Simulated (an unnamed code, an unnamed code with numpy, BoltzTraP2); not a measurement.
## ZnCdSe2: |S| of holes against n = N_ionised, fitted and tested on a withheld row

System: ZnCdSe2, 1 Zn, 1 Cd and 2 Se in the cell, space group P3m1. Cell as run: a = 4.124, b = 4.124, c = 6.831 Å, angles 90.0, 90.0, 120.0°, 4 atoms. From the study “What limits the mobility in ZnCdSe2”.

Method: DFT PBEsol, scalar-relativistic, plane waves, PAW (unnamed code). Settings shared by all rows: cutoff 420 eV. The relaxation-time mobilities include in-scattering, computed again from the inputs after a first pass without it. The continuum model cannot tell whether a carrier traps itself on a few atoms, as holes do in many halides and oxides. Two models stand side by side: the polaron model dresses the carrier and counts polar modes alone, while the relaxation-time model keeps the bare mass and adds acoustic and impurity scattering, so their mobilities need not agree. Hellwarth's formula also reads low where kT is well under the phonon energy, by about 3kT/2ħω. These are closed-form models on parabolic, isotropic bands, good for trends.

Parabolic valleys; elastic rates added, polar scattering with in-scattering (Rode's ladder).

Computed values, one withheld:

```
n = N_ionised (cm⁻³)  |S| of holes (μV/K)
            1.000e15                 1129
            1.000e16                    ?
            1.000e17                  738
            1.000e18                  554
            1.000e19                  371
            1.000e20                  182
```

**Question.** Fit the rows given and predict the |S| of holes at n = N_ionised = 1.000e16 cm⁻³.

**Law.** For a non-degenerate semiconductor the Seebeck coefficient moves by (k/e) ln 10 = 198 μV/K for each decade of carriers, a straight line in log10 n. Only rows with |S| over 200 μV/K (a picked bound, near the onset of degeneracy) and past any maximum of |S| are used. In symbols, S = c0 + c1 log10 n, with |S| of holes in μV/K.

**Fit.** Least squares on 4 rows: the means are 17.25 for log10 n and 698 for the value; the sums about the means are Sxx = 8.75 and Sxy = -1660. So c1 = Sxy/Sxx = -189.71 and c0 = 698 − c1 × 17.25 = 3970.57.

```csv
n = N_ionised (cm⁻³),log10 n,computed,fit,computed − fit
1.000e15,15,1129,1124.9,4.1
1.000e17,17,738,745.5,-7.5
1.000e18,18,554,555.8,-1.8
1.000e19,19,371,366.1,4.9
```

The slope is -190 μV/K a decade, 96 % of the non-degenerate 198.

**Prediction.** At n = N_ionised = 1.000e16 cm⁻³, log10 n = 16, so the law predicts 935.2 μV/K. The computed value is 932 μV/K, 3.2 below the prediction (0.3 % of it). The row lies between fitted rows, so this is an interpolation. The miss is smaller than the rms residual of the fit, 5.0.

Wall times in the study that this comes from, which may hold more runs than are used here (PBEsol, ZnCdSe2, 4 atoms), all on 2 threads of AMD EPYC 7R43 (Zen 3), shared host:

| program | run | k-mesh | cutoff | dense mesh | runs | wall time |
| --- | --- | --- | --- | --- | --- | --- |
| unnamed code | SCF | 6×6×4 | 420 eV | – | 1 | 4.5 s |
| unnamed code | cell relaxation | 12×12×6 | 420 eV | – | 2 | 67 s to 1.8 min each |
| unnamed code | SCF, dense-mesh levels and bands, from a saved state | 12×12×6 | 420 eV | 18×18×8 | 1 | 55 s |
| unnamed code | SCF and states at listed k-points, from a saved state | 12×12×6 | 420 eV | – | 1 | 29 s |
| BoltzTraP2 | BoltzTraP2 interpolation and integration | – | – | 18×18×8 | 1 | 6.1 s |
| unnamed code | relaxation of atoms and states at listed k-points | 6×6×4 | 420 eV | – | 6 | 13 to 33 s each |
| unnamed code | DFPT phonons | 12×12×6 | 420 eV | – | 1 | 17 min |

[Launcher and loader lines and one remark on files are left out of these logs.]

[Logs are printed without paths, hosts, clocks, repeated set-up lines and the standing remarks that a program may print on its own settings, such as how far it seeks lower states.]

[Hosts, paths, dates, database ids (printed as entryN), source tags and the programs' standing remarks are cut or masked in the printed files.]
